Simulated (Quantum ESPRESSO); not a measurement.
# AgCl (Fm-3m): functionals and potentials for phonons, part 2 of 2

Aim: how far do the phonons of AgCl (Fm-3m) hang on the functional and the potentials?

Quantum ESPRESSO 7.5; DFT LDA, scalar-relativistic, plane waves, PseudoDojo norm-conserving pseudopotentials.

So far. Step 11 (Modes with the sum rule, PBE, PseudoDojo NC): With PBE and PseudoDojo NC the highest optical mode lies at 93 cm⁻¹, -28.9 % from the first level, in a cell 15.0 % larger. Step 13 (The LO-TO splitting (0 0 1)): The field moves one mode, from 93 to 162 cm⁻¹; the others stay.

## Step 16: Zone-centre response, PBEsol, PseudoDojo NC

It starts from a fresh copy of the ground state of step 15.

Contents of ph.in:

```
phonons
 &inputph
    prefix='x',
    outdir='./tmp',
    fildyn='g.dyn',
    tr2_ph=1.0d-18,
    epsil=.true.,
 /
0.000000000000 0.000000000000 0.000000000000
```

On the command line:

```sh
> OMP_NUM_THREADS=1 mpirun -n 4 ph.x -nk 4 -in ph.in > ph.out
```

It took 4.6 min on 4 MPI ranks of Intel Xeon at 2.70GHz, shared host.

Read from the output:

| Quantity | Value |
| --- | --- |
| miss of the charge sum rule | 0.002980 e |
| largest acoustic frequency at the zone centre before the sum rule | -19.22 cm⁻¹ |
| highest optical zone-centre mode (no LO-TO term) | 116.2 cm⁻¹ |
| lowest optical zone-centre mode | 116.2 cm⁻¹ |
| mean high-frequency dielectric constant | 5.528 |
| largest Born charge in size (third of the trace) | 1.426 e |

Born charge (rows field, columns displacement), before the sum rule (e), principal values of the symmetric part by kind of site:

| atom | atoms with these values | low | middle | high | mean |
| --- | --- | --- | --- | --- | --- |
| Ag1 | 1 | 1.42 | 1.42 | 1.42 | 1.42 |
| Cl2 | 1 | -1.43 | -1.43 | -1.43 | -1.43 |

In full for Cl2:

```
-1.43  0.00  0.00
 0.00 -1.43  0.00
 0.00  0.00 -1.43
```

The acoustic modes at Γ come out as far as 19.2 cm⁻¹ from zero, where they should vanish, a sizeable error of basis and grid or of the response kernel of this functional; the Born charges miss their sum rule by 0.0030 e, which is good.

## Step 17: Modes with the sum rule, PBEsol, PseudoDojo NC

Contents of dynmat.in:

```
 &input
    fildyn='g.dyn',
    asr='simple',
    fileig='dynmat.eig',
    lperm=.true.,
 /
```

On the command line:

```sh
> dynmat.x -in dynmat.in > dynmat.out
```

Elapsed: 0.72 s, on 1 thread.

Numbers from this step:

| Item | Value |
| --- | --- |
| highest optical zone-centre mode (no LO-TO term) | 116.7 cm⁻¹ |
| lowest optical zone-centre mode | 116.7 cm⁻¹ |
| mean static dielectric constant | 12.33 |

Unit eigenvectors of the mass-weighted matrix after the sum rule; no LO-TO term. The modes at Γ (shares of kinetic energy by element, %):

| mode | frequency (cm⁻¹) | symmetry | Ag % | Cl % |
| --- | --- | --- | --- | --- |
| 1 | 0.0 | acoustic | 75 | 25 |
| 2 | 0.0 | acoustic | 75 | 25 |
| 3 | 0.0 | acoustic | 75 | 25 |
| 4 | 116.7 | T1u | 25 | 75 |
| 5 | 116.7 | T1u | 25 | 75 |
| 6 | 116.7 | T1u | 25 | 75 |

With PBEsol and PseudoDojo NC the highest optical mode lies at 117 cm⁻¹, -10.5 % from the first level, in a cell 5.3 % larger.

## Step 18: Check by a frozen phonon, PBEsol, PseudoDojo NC

Contents of frozen.in:

```
 &control
    calculation='scf',
    prefix='x',
    outdir='./tmp',
    pseudo_dir='./pseudo',
    tprnfor=.true.,
 /
 &system
    ibrav=0,
    nat=2,
    ntyp=2,
    ecutwfc=82.0,
    occupations='fixed',
    nbnd=15,
 /
 &electrons
    conv_thr=1.0d-11,
    mixing_beta=0.7,
    electron_maxstep=100,
 /
ATOMIC_SPECIES
 Ag    107.8682  Ag.upf
 Cl     35.4500  Cl.upf
CELL_PARAMETERS angstrom
     0.000000000    2.723678769    2.723678769
     2.723678769    0.000000000    2.723678769
     2.723678769    2.723678769    0.000000000
ATOMIC_POSITIONS crystal
 Ag     0.000904827  -0.000904827  -0.000904827
 Cl     0.497246371   0.502753629   0.502753629
K_POINTS automatic
 8 8 8 0 0 0
```

On the command line:

```sh
> OMP_NUM_THREADS=1 mpirun -n 4 pw.x -nk 4 -in frozen.in > frozen.out
```

It took 16 s on 4 MPI ranks; 64 s of CPU time.

This step gave:

- gap on the k-mesh: 0.7273 eV
- frequency from the forces: 116.9 cm⁻¹
- frequency from linear response: 116.7 cm⁻¹

The forces give 116.9 cm⁻¹ against 116.7 cm⁻¹ from linear response after the sum rule and 116.2 cm⁻¹ before it.

## Step 19: The LO-TO splitting (0 0 1)

Contents of dynmat.in:

```
 &input
    fildyn='g.dyn',
    asr='simple',
    fileig='dynmat.eig',
    q(1)=0.0,
    q(2)=0.0,
    q(3)=1.0,
 /
```

On the command line:

```sh
> dynmat.x -in dynmat.in > dynmat.out
```

Wall time 0.7 s (1 thread).

Read from the output:

| Quantity | Value |
| --- | --- |
| highest mode moved by the LO-TO term | 174.3 cm⁻¹ |

Zone-centre frequencies as printed; negative means imaginary. Modes:

| mode | frequency (cm⁻¹) |
| --- | --- |
| 1 | 0 |
| 2 | 0 |
| 3 | 0 |
| 4 | 116.7 |
| 5 | 116.7 |
| 6 | 174.3 |

The field moves one mode, from 117 to 174 cm⁻¹; the others stay.

## Step 20: All levels side by side

Simple sum rule. Levels:

| functional | potentials | ecutwfc (Ry) | k mesh | volume (Å³/atom) | pressure (GPa) | gap (eV) | optical mode 1 (cm⁻¹) | optical mode 2 (cm⁻¹) | optical mode 3 (cm⁻¹) | mean ε∞ | CPU time (s) |
| --- | --- | --- | --- | --- | --- | --- | --- | --- | --- | --- | --- |
| LDA | PseudoDojo norm-conserving | 86 | 8x8x8 | 19.19 | -0.01 | 0.627 | 130.3 | 130.3 | 130.3 | 5.877 | 958.6 |
| PBE | PseudoDojo norm-conserving | 82 | 8x8x8 | 22.08 | -0.07 | 0.924 | 92.67 | 92.67 | 92.67 | 4.984 | 1070 |
| PBEsol | PseudoDojo norm-conserving | 82 | 8x8x8 | 20.2 | -0.08 | 0.727 | 116.7 | 116.7 | 116.7 | 5.528 | 1129 |

## Step 21: What came out

- space group after relaxation: Fm-3m
- volume per atom: 19.2 Å³
- gap on the k-mesh: 0.627 eV
- highest optical zone-centre mode (no LO-TO term): 130.3 cm⁻¹
- highest mode moved by the LO-TO term (probably not converged in the k mesh): 182.8 cm⁻¹
- mean high-frequency dielectric constant (probably not converged in the k mesh): 5.88
- largest Born charge in size (third of the trace) (probably not converged in the k mesh): 1.42 e
- mean static dielectric constant (probably not converged in the k mesh): 11.6
- imaginary optical modes at the zone centre, first level (no q mesh in this session): none
- highest listed optical mode, LDA with PseudoDojo NC: 130.3 cm⁻¹
- highest listed optical mode, PBE with PseudoDojo NC: 92.67 cm⁻¹
- highest listed optical mode, PBEsol with PseudoDojo NC: 116.7 cm⁻¹

Counted from their means, the levels span 14.1 % in volume and 33.3 % in the highest listed mode. Levels with a larger cell give a softer mode. ε∞ runs from 4.984 to 5.877 over the levels. At the LDA level the optical modes of AgCl (Fm-3m) at the zone centre (no LO-TO term) lie at 130 cm⁻¹. Along the directions run, the highest mode that the macroscopic field moves lies at 183 cm⁻¹. Lattice motion raises the mean dielectric constant from 5.877 to 11.56. ε∞, the Born charges and what follows from them are probably not converged in the k mesh. The Lyddane-Sachs-Teller relation holds: (ωLO/ωTO)² is 1.97 and ε₀/ε∞ is 1.97. These are harmonic frequencies at zero temperature: anharmonic shifts and linewidths and thermal expansion are left out. The structure comes from a database and need not be the phase that is stable at ambient conditions.

[Host names and launcher messages were left out of these logs when they were recorded.]

[Logs are printed without paths, hosts, clocks, repeated set-up lines and the standing remarks that a program may print on its own settings, such as how far it seeks lower states.]

[Hosts, paths, dates, database ids (printed as entryN), source tags and the programs' standing remarks are cut or masked in the printed files.]
